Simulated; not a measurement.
**Charge state −1 of Sc_Ga in GaN (P6_3mc)**

Wanted: the geometry of Sc_Ga at charge −1 in GaN (P6_3mc), and the states that it brings. We take a cell of 72 host atoms with 1 Ga taken out and 1 Sc put in.

Calculated with an electronic-structure code; plane-wave PAW DFT, r2SCAN; relaxation and single points of a defect supercell at fixed charge in a uniform background.

### 1. Starting point

The cell holds 72 atoms: 35 Ga, 36 N and 1 Sc. Its edges and angles: a = 9.550 Å, b = 9.550 Å, c = 10.368 Å, α = 90.0°, β = 90.0°, γ = 120.0°. It derives from GaN (space group P6_3mc). Nearest the centre at fractional (0.444, 0.556, 0.500): Sc34 at 0.00 Å, N11 at 1.95 Å, N43 at 1.95 Å, N35 at 1.95 Å, N40 at 1.95 Å, Ga9 at 3.18 Å, Ga13 at 3.18 Å, Ga41 at 3.18 Å. The cell carries charge −1.

As a file:

```xyz
72
Lattice="9.5498 0.0000 0.0000 -4.7749 8.2704 0.0000 0.0000 0.0000 10.3677" Properties=species:S:1:pos:R:3 pbc="T T T"
Ga    1.5916    0.9189    2.5873
Ga    0.0000    1.8379    5.1792
N     1.5916    0.9189    4.5405
N     0.0000    1.8379    1.9486
Ga    1.5916    0.9189    7.7711
Ga    0.0000    1.8379   10.3630
N     1.5916    0.9189    9.7243
N     0.0000    1.8379    7.1324
Ga    0.0000    3.6757    2.5873
Ga   -1.5916    4.5947    5.1792
N     0.0000    3.6757    4.5405
N    -1.5916    4.5947    1.9486
Ga    0.0000    3.6757    7.7711
Ga   -1.5916    4.5947   10.3630
N     0.0000    3.6757    9.7243
N    -1.5916    4.5947    7.1324
Ga   -1.5916    6.4325    2.5873
Ga   -3.1833    7.3515    5.1792
N    -1.5916    6.4325    4.5405
N    -3.1833    7.3515    1.9486
Ga   -1.5916    6.4325    7.7711
Ga   -3.1833    7.3515   10.3630
N    -1.5916    6.4325    9.7243
N    -3.1833    7.3515    7.1324
Ga    4.7749    0.9189    2.5873
Ga    3.1833    1.8379    5.1792
N     4.7749    0.9189    4.5405
N     3.1833    1.8379    1.9486
Ga    4.7749    0.9189    7.7711
Ga    3.1833    1.8379   10.3630
N     4.7749    0.9189    9.7243
N     3.1833    1.8379    7.1324
Ga    3.1833    3.6757    2.5873
Sc    1.5916    4.5947    5.1792
N     3.1833    3.6757    4.5405
N     1.5916    4.5947    1.9486
Ga    3.1833    3.6757    7.7711
Ga    1.5916    4.5947   10.3630
N     3.1833    3.6757    9.7243
N     1.5916    4.5947    7.1324
Ga    1.5916    6.4325    2.5873
Ga    0.0000    7.3515    5.1792
N     1.5916    6.4325    4.5405
N     0.0000    7.3515    1.9486
Ga    1.5916    6.4325    7.7711
Ga    0.0000    7.3515   10.3630
N     1.5916    6.4325    9.7243
N     0.0000    7.3515    7.1324
Ga    7.9582    0.9189    2.5873
Ga    6.3665    1.8379    5.1792
N     7.9582    0.9189    4.5405
N     6.3665    1.8379    1.9486
Ga    7.9582    0.9189    7.7711
Ga    6.3665    1.8379   10.3630
N     7.9582    0.9189    9.7243
N     6.3665    1.8379    7.1324
Ga    6.3665    3.6757    2.5873
Ga    4.7749    4.5947    5.1792
N     6.3665    3.6757    4.5405
N     4.7749    4.5947    1.9486
Ga    6.3665    3.6757    7.7711
Ga    4.7749    4.5947   10.3630
N     6.3665    3.6757    9.7243
N     4.7749    4.5947    7.1324
Ga    4.7749    6.4325    2.5873
Ga    3.1833    7.3515    5.1792
N     4.7749    6.4325    4.5405
N     3.1833    7.3515    1.9486
Ga    4.7749    6.4325    7.7711
Ga    3.1833    7.3515   10.3630
N     4.7749    6.4325    9.7243
N     3.1833    7.3515    7.1324
```

Known beforehand: the electronic dielectric constant, (5.83, 5.83, 6.02), and the static one, (10.10, 10.10, 11.19), computed on the host (DFPT, PBEsol, on the r2SCAN cell), and a cell off the functional's own equilibrium shifts the ionic part.

The cell's shortest repeat is 9.5 Å.

The run is spin-polarised, with the moment locked to 1 μB.

### 2. Geometry, r2SCAN

Each atom starts 0.05 Å or so off its site in a random direction: a symmetric start keeps its symmetry, and would miss off-centre moves and Jahn–Teller distortions. Forces are taken at one point at (¼, ¼, ¼). The cell holds 1 electron more than the neutral one, with a uniform background that keeps it neutral on the whole. The electron count is odd, so at least one spin is unpaired; this run locks the moment at 1 μB.

The input, qm1_M1.relax/input.yaml:

```yaml
crystal:
  lattice:
    - [9.54981763, 0.0, 0.0]
    - [-4.77490882, 8.27038467, 0.0]
    - [0.0, 0.0, 10.36766323]
  atoms:
    - { symbol: Ga, position: [0.22222222, 0.11111111, 0.24955312] }
    - { symbol: Ga, position: [0.11111111, 0.22222222, 0.49955312] }
    - { symbol: "N", position: [0.22222222, 0.11111111, 0.43794688] }
    - { symbol: "N", position: [0.11111111, 0.22222222, 0.18794688] }
    - { symbol: Ga, position: [0.22222222, 0.11111111, 0.74955312] }
    - { symbol: Ga, position: [0.11111111, 0.22222222, 0.99955312] }
    - { symbol: "N", position: [0.22222222, 0.11111111, 0.93794688] }
    - { symbol: "N", position: [0.11111111, 0.22222222, 0.68794688] }
    - { symbol: Ga, position: [0.22222222, 0.44444444, 0.24955312] }
    - { symbol: Ga, position: [0.11111111, 0.55555556, 0.49955312] }
    - { symbol: "N", position: [0.22222222, 0.44444444, 0.43794688] }
    - { symbol: "N", position: [0.11111111, 0.55555556, 0.18794688] }
    - { symbol: Ga, position: [0.22222222, 0.44444444, 0.74955312] }
    - { symbol: Ga, position: [0.11111111, 0.55555556, 0.99955312] }
    - { symbol: "N", position: [0.22222222, 0.44444444, 0.93794688] }
    - { symbol: "N", position: [0.11111111, 0.55555556, 0.68794688] }
    - { symbol: Ga, position: [0.22222222, 0.77777778, 0.24955312] }
    - { symbol: Ga, position: [0.11111111, 0.88888889, 0.49955312] }
    - { symbol: "N", position: [0.22222222, 0.77777778, 0.43794688] }
    - { symbol: "N", position: [0.11111111, 0.88888889, 0.18794688] }
    - { symbol: Ga, position: [0.22222222, 0.77777778, 0.74955312] }
    - { symbol: Ga, position: [0.11111111, 0.88888889, 0.99955312] }
    - { symbol: "N", position: [0.22222222, 0.77777778, 0.93794688] }
    - { symbol: "N", position: [0.11111111, 0.88888889, 0.68794688] }
    - { symbol: Ga, position: [0.55555556, 0.11111111, 0.24955312] }
    - { symbol: Ga, position: [0.44444444, 0.22222222, 0.49955312] }
    - { symbol: "N", position: [0.55555556, 0.11111111, 0.43794688] }
    - { symbol: "N", position: [0.44444444, 0.22222222, 0.18794688] }
    - { symbol: Ga, position: [0.55555556, 0.11111111, 0.74955312] }
    - { symbol: Ga, position: [0.44444444, 0.22222222, 0.99955312] }
    - { symbol: "N", position: [0.55555556, 0.11111111, 0.93794688] }
    - { symbol: "N", position: [0.44444444, 0.22222222, 0.68794688] }
    - { symbol: Ga, position: [0.55555556, 0.44444444, 0.24955312] }
    - { symbol: Sc, position: [0.44444444, 0.55555556, 0.49955312], spin: 1.0 }
    - { symbol: "N", position: [0.55555556, 0.44444444, 0.43794688] }
    - { symbol: "N", position: [0.44444444, 0.55555556, 0.18794688] }
    - { symbol: Ga, position: [0.55555556, 0.44444444, 0.74955312] }
    - { symbol: Ga, position: [0.44444444, 0.55555556, 0.99955312] }
    - { symbol: "N", position: [0.55555556, 0.44444444, 0.93794688] }
    - { symbol: "N", position: [0.44444444, 0.55555556, 0.68794688] }
    - { symbol: Ga, position: [0.55555556, 0.77777778, 0.24955312] }
    - { symbol: Ga, position: [0.44444444, 0.88888889, 0.49955312] }
    - { symbol: "N", position: [0.55555556, 0.77777778, 0.43794688] }
    - { symbol: "N", position: [0.44444444, 0.88888889, 0.18794688] }
    - { symbol: Ga, position: [0.55555556, 0.77777778, 0.74955312] }
    - { symbol: Ga, position: [0.44444444, 0.88888889, 0.99955312] }
    - { symbol: "N", position: [0.55555556, 0.77777778, 0.93794688] }
    - { symbol: "N", position: [0.44444444, 0.88888889, 0.68794688] }
    - { symbol: Ga, position: [0.88888889, 0.11111111, 0.24955312] }
    - { symbol: Ga, position: [0.77777778, 0.22222222, 0.49955312] }
    - { symbol: "N", position: [0.88888889, 0.11111111, 0.43794688] }
    - { symbol: "N", position: [0.77777778, 0.22222222, 0.18794688] }
    - { symbol: Ga, position: [0.88888889, 0.11111111, 0.74955312] }
    - { symbol: Ga, position: [0.77777778, 0.22222222, 0.99955312] }
    - { symbol: "N", position: [0.88888889, 0.11111111, 0.93794688] }
    - { symbol: "N", position: [0.77777778, 0.22222222, 0.68794688] }
    - { symbol: Ga, position: [0.88888889, 0.44444444, 0.24955312] }
    - { symbol: Ga, position: [0.77777778, 0.55555556, 0.49955312] }
    - { symbol: "N", position: [0.88888889, 0.44444444, 0.43794688] }
    - { symbol: "N", position: [0.77777778, 0.55555556, 0.18794688] }
    - { symbol: Ga, position: [0.88888889, 0.44444444, 0.74955312] }
    - { symbol: Ga, position: [0.77777778, 0.55555556, 0.99955312] }
    - { symbol: "N", position: [0.88888889, 0.44444444, 0.93794688] }
    - { symbol: "N", position: [0.77777778, 0.55555556, 0.68794688] }
    - { symbol: Ga, position: [0.88888889, 0.77777778, 0.24955312] }
    - { symbol: Ga, position: [0.77777778, 0.88888889, 0.49955312] }
    - { symbol: "N", position: [0.88888889, 0.77777778, 0.43794688] }
    - { symbol: "N", position: [0.77777778, 0.88888889, 0.18794688] }
    - { symbol: Ga, position: [0.88888889, 0.77777778, 0.74955312] }
    - { symbol: Ga, position: [0.77777778, 0.88888889, 0.99955312] }
    - { symbol: "N", position: [0.88888889, 0.77777778, 0.93794688] }
    - { symbol: "N", position: [0.77777778, 0.88888889, 0.68794688] }
  host:
    repeats: [3, 3, 2]
    atoms:
      - { symbol: Ga, position: [0.66666667, 0.33333333, 0.49910624] }
      - { symbol: Ga, position: [0.33333333, 0.66666667, 0.99910624] }
      - { symbol: "N", position: [0.66666667, 0.33333333, 0.87589376] }
      - { symbol: "N", position: [0.33333333, 0.66666667, 0.37589376] }
total_charge: -1
basis:
  ecutwfc: 500
  xc_grid: 2
hamiltonian:
  xc: r2scan
  pseudopotentials: { kind: paw, paw: { folder: soft_1 } }
kpoints:
  mp_grid: { grid: [1, 1, 1], shift: [0.25, 0.25, 0.25] }
magnetization:
  spin_polarized: true
  initial_magnetization: 1
  spin_locking: { lock_magnetization: hard }
scf:
  occupations: { method: fixed }
  max_iter: 80
output:
  forces: true
  charged_corrections:
    epsilon: [5.83, 5.83, 6.02]
    static_epsilon: [10.1, 10.1, 11.19]
    defect_position: [0.444444, 0.555556, 0.499553]
relax:
  f_tol: 0.02
  max_steps: 80
  random_displacement: { amplitude: 0.05, seed: 3689 }
checkpoint:
  write: "../qm1_M1.relax.run"
  compress: false
  write_wavefunctions: true
  write_every: 100000
```

Run with:

```sh
$ dft run input.yaml --threads 4 --pin off --max-ram 15073MiB --backend cpu --events-out ev --progress --plain --runs-dir out
```

Numbers of over 12 decimals in the logs are rounded to 6 here.

The program printed:

```text
[... repeated set-up lines and file paths are left out, and long positions are rounded to six places ...]
Warning: This run holds its total moment fixed (magnetization.spin_locking.lock_magnetization: hard) and mixes its density by anderson or broyden (scf.mixing.algorithm, typed or taken by auto). [...]
Engine: dft, aarch64-unknown-linux-gnu
Pseudopotentials: kind: paw
Pseudopotential: Ga, paw, valence charge 13, recommended cutoff 500 eV (meta_gga), soft_1/Ga.paw
Pseudopotential: N, paw, valence charge 5, recommended cutoff 500 eV (meta_gga), soft_1/N.paw
Pseudopotential: Sc, paw, valence charge 11, recommended cutoff 500 eV (meta_gga), soft_1/Sc.paw
Functional definition: r2SCAN
  parameter k0 = 0.174
  parameter k1 = 0.065
  parameter a1 = 4.9479
  exchange = r2scan_x(k0 = k0, k1 = k1, a1 = a1)
  correlation = r2scan_c
Crystal: 72 atoms, lattice volume = 818.845 Å³
Basis set: ecut = 500 eV, 20899 PW (Γ), exchange–correlation on 144×144×160 points (8 copies of the dense FFT grid, shifted against one another)
Bands: 396, of which v1, the nominal top of the filled ones, is band 324 counted from 1 (323 counted from 0)
Symmetry: 1 space group operations
k-points: 1
Non-local potential: Ga, projectors of the file, l = 0: 2, l = 1: 2, l = 2: 3, l = 3: 1
Non-local potential: N, projectors of the file, l = 0: 2, l = 1: 2, l = 2: 1
Non-local potential: Sc, projectors of the file, l = 0: 3, l = 1: 2, l = 2: 3, l = 3: 1
PAW form: soft (Blöchl's): semilocal exchange-correlation on the pseudo side does not see the compensation charge
PAW frozen core: Ga, regenerated for the run's functional (the file was generated under x = pbe(κ = 0.804, μ = 0.219515), c = pbe(β = 0.066725))
PAW frozen core: N, regenerated for the run's functional (the file was generated under x = pbe(κ = 0.804, μ = 0.219515), c = pbe(β = 0.066725))
PAW frozen core: Sc, regenerated for the run's functional (the file was generated under x = pbe(κ = 0.804, μ = 0.219515), c = pbe(β = 0.066725))
PAW one-centre angular grid: Ga, 590 points (default); XC on 160 Gauss nodes
PAW one-centre angular grid: N, 302 points (default); XC on 160 Gauss nodes
PAW one-centre angular grid: Sc, 590 points (default); XC on 224 Gauss nodes
Initial density: superposition of atomic densities (chi_scale 0.1, normalization cell, long waves kept (reshape's long-wave potential 0.13 eV rms))
Starting moments: Σ|m| = 1 μB on 1 of 72 sites
Initial wavefunctions: pseudopotential atomic-orbital guess
Functional: x = r2scan, c = r2scan; τ floored in thin density (d = 2e-4 eV/Å³)
SCF iter   1: F=—  HF=-148705.403847 eV  |F-HF|=—  |Δ(HF+E_count)|=         —  Δρ=5.68e-2 (↑5.66e-2 ↓5.68e-2)  dr2=1.02e2  dr2_τ=2.68e0  dr2_m=1.93e-1  M=1.000 μB ∫|m|=1.117 μB  β_m=1.20  ethr=3.10e-3  ⟨swp⟩=4.0  Hψ=2684  notcnv=0  defer=136
preconditioner: auto → Resta (q_TF=auto, 2.623 Å⁻¹)  ε∞=4.6  [insulator: Δε(μ)=0.070 eV  Ē_g=17.392 eV  n_scr=236 (ndim 8)  ℏωp=32.9 eV  f_vac=0.000  ε∞_Penn≈4.6]
spin=Collinear: Resta preconditioning applied to the charge; magnetization (m = ρ↑ − ρ↓) channel mixes plain (no charge-response kernel on spin).
SCF iter   2: F=—  HF=-148689.639963 eV  |F-HF|=—  |Δ(HF+E_count)|=    1.58e1  Δρ=3.69e-2 (↑3.69e-2 ↓3.62e-2)  dr2=3.24e1  dr2_τ=1.62e-1  dr2_m=4.65e-1  M=1.000 μB ∫|m|=1.158 μB  β_m=1.20  ethr=3.10e-3  ⟨swp⟩=2.0  Hψ=1522  notcnv=0  defer=137  κ⁻¹=1.0e0(r=1)
SCF iter   3: F=—  HF=-148687.351264 eV  |F-HF|=—  |Δ(HF+E_count)|=    2.29e0  Δρ=1.98e-2 (↑1.98e-2 ↓1.98e-2)  dr2=6.98e0  dr2_τ=5.24e-2  dr2_m=3.01e-1  M=1.000 μB ∫|m|=1.256 μB  β_m=1.20  ethr=3.10e-3  ⟨swp⟩=4.0  Hψ=2198  notcnv=0  defer=136  κ⁻¹=1.9e-1(r=2)
SCF iter   4: F=—  HF=-148688.171821 eV  |F-HF|=—  |Δ(HF+E_count)|=   8.21e-1  Δρ=1.13e-2 (↑1.13e-2 ↓1.11e-2)  dr2=2.18e0  dr2_τ=2.06e-2  dr2_m=6.74e-3  M=1.000 μB ∫|m|=1.164 μB  β_m=1.20  ethr=1.08e-3  ⟨swp⟩=2.0  Hψ=1317  notcnv=0  defer=140  κ⁻¹=2.5e-2(r=3)
SCF iter   5: F=—  HF=-148688.201432 eV  |F-HF|=—  |Δ(HF+E_count)|=   2.96e-2  Δρ=5.35e-3 (↑5.24e-3 ↓5.35e-3)  dr2=5.67e-1  dr2_τ=6.33e-3  dr2_m=1.95e-3  M=1.000 μB ∫|m|=1.113 μB  β_m=1.20  ethr=3.37e-4  ⟨swp⟩=2.5  Hψ=1412  notcnv=0  defer=141  κ⁻¹=7.9e-3(r=4)
SCF iter   6: F=—  HF=-148688.205434 eV  |F-HF|=—  |Δ(HF+E_count)|=   4.00e-3  Δρ=1.77e-3 (↑1.77e-3 ↓1.73e-3)  dr2=5.56e-2  dr2_τ=4.65e-4  dr2_m=1.08e-3  M=1.000 μB ∫|m|=1.110 μB  β_m=1.20  ethr=8.77e-5  ⟨swp⟩=3.0  Hψ=1308  notcnv=0  defer=141  κ⁻¹=5.0e-4(r=5)
SCF iter   7: F=—  HF=-148688.230556 eV  |F-HF|=—  |Δ(HF+E_count)|=   2.51e-2  Δρ=1.25e-3 (↑1.25e-3 ↓1.24e-3)  dr2=2.41e-2  dr2_τ=1.54e-4  dr2_m=2.35e-5  M=1.000 μB ∫|m|=1.118 μB  β_m=1.20  ethr=8.59e-6  ⟨swp⟩=2.0  Hψ=1415  notcnv=0  defer=141  κ⁻¹=1.3e-4(r=6)
SCF iter   8: F=—  HF=-148688.246955 eV  |F-HF|=—  |Δ(HF+E_count)|=   1.64e-2  Δρ=3.61e-4 (↑3.59e-4 ↓3.61e-4)  dr2=2.77e-3  dr2_τ=1.54e-5  dr2_m=4.75e-5  M=1.000 μB ∫|m|=1.121 μB  β_m=1.20  ethr=3.73e-6  ⟨swp⟩=2.5  Hψ=1276  notcnv=0  defer=141  κ⁻¹=1.4e-5(r=7)
SCF iter   9: F=—  HF=-148688.247427 eV  |F-HF|=—  |Δ(HF+E_count)|=   4.72e-4  Δρ=1.50e-4 (↑1.50e-4 ↓1.25e-4)  dr2=5.16e-4  dr2_τ=3.06e-6  dr2_m=1.51e-5  M=1.000 μB ∫|m|=1.117 μB  β_m=1.20  ethr=4.29e-7  ⟨swp⟩=2.0  Hψ=1432  notcnv=0  defer=141  κ⁻¹=5.4e-6(r=8)
[...]
relax step   5: F+E_penalty+E_count = -148690.42377173 eV  Δ(F+E_penalty+E_count) = -1.332e-3 eV  max|allowed force component| = 8.975e-3 eV/Å  Δτ_max = 0.0070 Å  (9 SCF iters, accepted)
NSCF: frozen V_eff on 1 k-points
the band table was solved once a step of the walk had ended and its energy, with any forces and stress, was formed, with the checks that follow a solve (3061 applications of the Hamiltonian). They found nothing against the state; [...]
iter 1 solved again at ethr=3.77e-12 eV; its pass at ethr=3.10e-3 eV (dr2=2.44e-8 eV) is discarded
SCF iter   1: F=—  HF=-148690.423772 eV  |F-HF|=—  |Δ(HF+E_count)|=         —  Δρ=1.14e-6 (↑1.08e-6 ↓1.14e-6)  dr2=2.43e-8  dr2_τ=2.36e-10  dr2_m=3.91e-10  M=1.000 μB ∫|m|=1.112 μB  β_m=1.20  ethr=3.77e-12  ⟨swp⟩=2.0  Hψ=2613  notcnv=0
SCF iter   2: F=-148690.423772 eV  HF=-148690.423772 eV  |F-HF|=1.49e-8  |Δ(HF+E_count)|=   1.08e-8  Δρ=8.54e-7 (↑8.54e-7 ↓8.34e-7)  dr2=1.49e-8  dr2_τ=1.17e-10  dr2_m=1.94e-11  M=1.000 μB ∫|m|=1.112 μB  ethr=3.76e-12  ⟨swp⟩=2.0  Hψ=1447  notcnv=0
SCF 6 converged in 2 iterations: F = -148690.423772 eV  dr2 = 1.49e-8
NSCF: frozen V_eff on 1 k-points
the band table was solved once a step of the walk had ended and its energy, with any forces and stress, was formed, with the checks that follow a solve (2226 applications of the Hamiltonian). They found nothing against the state; [...]
SCF converged after 2 iterations
Stability not checked: this state was not tested for a lower state beside it, because the mixer in use, unlike msr1, does not test its closes by its own steps (another_mixer; see scf.mixing.algorithm and scf.lower_state_search)
Magnetization: 1.0000 μB (324.0000 up, 323.0000 down)
Absolute magnetization: 1.0726 μB (∫|ρ↑−ρ↓|, with the PAW one-centre terms)
Spin contamination: 0.0003 ħ² per cell (⟨S²⟩ above its minimum at these occupations)
Per-site moments (μB) at R_I (Å): [(0.00197532, 0.801710), (0.00213013, 0.794699), (0.016154, 0.802783), [... 69 left out ...]
Free energy (F): -148690.423772 eV
Harris-Foulkes:  -148690.423772 eV  (|F-HF|=1.49e-8)
Internal energy: -148690.423772 eV  (E = F + TS)
E sigma→0 (E₀):  -148690.423772 eV
Fermi energy:    13.354913 (↑ 13.354913, ↓ 9.205589) eV
--- Per-component energies (eV) ---
  E_band       = -625.129344
  E_kinetic    = 8784.626482
  E_local      = -50557.372912  (includes V_loc(G=0)·N_el)
  E_nonlocal   = -1680.312944
  E_hartree    = 31844.677728
  E_xc         = -4214.405479
  E_vxc        = -5126.033877  (∫ρ·V_xc dr)
  E_paw        = -76074.900005  (= ΣΔE_a)
  E_vpaw       = -16016.639050  (= ΣTr[D̂ρ^β])
  E_aug_tail   = 0.000849  (compensation charges beyond the density's cutoff)
  E_vtau       = 281.246840  (kinetic-family band-sum trace: ∫τ·v_τ [+ j·A + Jᵃ·Aᵃ] dr)
  E_ewald      = -56768.577379
  E_core_change = -24.160111  (= ΣΔE_core)
  E_smearing   = -0.000000  (= −TS)
  E_closure    = -0.000000  (closes the sum)
  E_deformation_potential = -18.226917  (in the stress; not in F)
  Σ components = -148690.423772   (vs F -148690.423772, Δ=0.00e0)
--- Forces (eV/Å), atoms counted from 1 ---
  atom   1  Ga    -0.00155960     0.00050179    -0.00582418
  atom   2  Ga     0.00431755     0.00271792     0.00423293
  [... 6 atoms left out ...]
  atom   9  Ga     0.00211636     0.00101081    -0.00513026
  [... 1 atom left out ...]
  atom  11  N      0.00433393     0.00257953     0.00038778
  [... 1 atom left out ...]
  atom  13  Ga     0.00210432     0.00065512     0.00174634
  [... 19 atoms left out ...]
  atom  33  Ga    -0.00308159     0.00069793    -0.00121596
  atom  34  Sc    -0.00001605     0.00103694    -0.00150304
  atom  35  N      0.00047403     0.00265861     0.00414568
  [... 4 atoms left out ...]
  atom  40  N      0.00227068     0.00027469     0.00269077
  atom  41  Ga    -0.00045605    -0.00284493    -0.00093564
  [... 1 atom left out ...]
  atom  43  N      0.00052522    -0.00051087     0.00094401
  [... 1 atom left out ...]
  atom  45  Ga    -0.00033478    -0.00176968     0.00069508
  [... 27 atoms left out ...]
  max |Σ_I F_I| component: 4.30e-3 eV/Å
--- Charged-cell corrections in eV (Makov–Payne, q = -1.000 e, ε = [10.100, 10.100, 11.190]) ---
  F (periodic)     = -148690.423772  (uncorrected; the corrections below are reported, never added to it)
  E_corr1          = +0.209877  (monopole, q²α_M/2ε̄L, of the cell on which ε is isotropic)
  F Makov-Payne    = -148690.213895  (F + E_corr1; no measured alignment; for a localised charge, not one spread in a band: unchecked)
  no potential alignment in this run, which stands beside a crystal: run the host's input off dft write-host-input, and read the two finished runs by dft place-levels (neither reads a slab, a wire or a sheet, whose cell leaves a vacuum)
--- Band table (eV) ---
  k-point 0 ↑: bands = ["-39.7550", "-17.5926", "-17.5848", "-17.5765", [... 388 left out ...] "18.5458", "18.6159", "18.6545", "18.7226"]
  k-point 0 ↓: bands = ["-39.7471", "-17.5837", "-17.5759", "-17.5690", [... 388 left out ...] "18.5880", "18.6597", "18.7013", "18.7641"]
--- Relaxed structure (5 steps of the walk, 4 accepted, 0 SCFs on fresh bases) ---
  F+E_penalty+E_count = -148690.42377173 eV   max|allowed force component| = 8.975e-3 eV/Å
  atoms:
    - { symbol: Ga, position: [0.222191, 0.111212, 0.249541] }
    - { symbol: Ga, position: [0.108263, 0.220636, 0.499426] }
    [... 6 atoms left out ...]
    - { symbol: Ga, position: [0.218910, 0.443089, 0.247799] }
    [... 1 atom left out ...]
    - { symbol: N, position: [0.209464, 0.438871, 0.434159] }
    [... 1 atom left out ...]
    - { symbol: Ga, position: [0.221232, 0.444098, 0.752045] }
    [... 19 atoms left out ...]
    - { symbol: Ga, position: [0.557307, 0.442941, 0.247777] }
    - { symbol: Sc, position: [0.444276, 0.555138, 0.496833] }
    - { symbol: N, position: [0.562125, 0.438337, 0.434560] }
    [... 4 atoms left out ...]
    - { symbol: N, position: [0.444501, 0.555531, 0.695974] }
    - { symbol: Ga, position: [0.557031, 0.781025, 0.247787] }
    [... 1 atom left out ...]
    - { symbol: N, position: [0.561293, 0.790421, 0.434247] }
    [... 1 atom left out ...]
    - { symbol: Ga, position: [0.556009, 0.778813, 0.752003] }
    [... 27 atoms left out ...]
```

The job ended after 8.2 min (4 threads of Arm Neoverse V1, shared host; peak memory 4.9 GiB).

(Continued in part 2 of 2.)

[Logs are printed without paths, hosts, clocks, repeated set-up lines and the standing remarks that a program may print on its own settings, such as how far it seeks lower states.]

[Hosts, paths, dates, database ids (printed as entryN), source tags and the programs' standing remarks are cut or masked in the printed files.]

[A defect's name tells the site on which it was built; relaxed atoms can leave that site.]

[For some hosts the program warned that the k-mesh of the response run may be too coarse for force constants and the static dielectric constant; such warnings are not shown here.]
